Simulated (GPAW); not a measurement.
BN (Qingsongite), treated twice.

```
B N
1.0
     0.00000    1.80750    1.80750
     1.80750    0.00000    1.80750
     1.80750    1.80750    0.00000
B N
1 1
Direct
  0.00000 0.00000 0.00000
  0.25000 0.25000 0.25000
```

The cell and positions come from the Crystallography Open Database and are kept as given unless a step says otherwise.

The first (GPAW, G0W0 on PBE, PAW, 8×8×8 mesh, 81 bands, screening to 210 eV, Godby-Needs plasmon pole) moved the gap on the mesh from 4.46 eV to 6.02 eV.

Q: What gap does the second give (GPAW, G0W0 on PBE, extrapolated in the cutoff, PAW, 8×8×8 mesh, screening to 350 eV, Godby-Needs plasmon pole)?

6.19 eV, that is +0.17 eV from the first. 

These stock PAW sets were not made for GW.

In the G0W0, extrapolated in the cutoff run levels were corrected at 2 k points alone, so a gap called «on the mesh» is the least over those, and an edge elsewhere would be missed.

Wall times in the study that this comes from, which may hold more runs than are used here (GPAW, PBE, BN, 2 atoms, cutoff 600 eV), all on 4 MPI ranks of Intel Xeon Platinum 8488C (Sapphire Rapids), shared host:

| run | k-mesh | bands | screening cutoff | frequencies | wall time |
| --- | --- | --- | --- | --- | --- |
| SCF | 12×12×12 | – | – | – | 4.2 s |
| states at fixed density | 8×8×8 | 185 | – | – | 4.1 s |
| G0W0 | 8×8×8 | 81 | 210 eV | plasmon pole | 58 s |
| G0W0 | 8×8×8 | – | 350 eV | plasmon pole | 8 min |

Each time is that of one step. Some steps read the files of earlier runs, which need not all be listed here.

[Paths, hosts, dates, memory and timing lines, banners, echoed tables and standing remarks are left out of the program output.]

[Logs are printed without paths, hosts, clocks, repeated set-up lines and the standing remarks that a program may print on its own settings, such as how far it seeks lower states.]

[Runs of the session that timed out or met a known fault of the program may be left out.]

[Hosts, paths, dates, database ids (printed as entryN), source tags and the programs' standing remarks are cut or masked in the printed files.]
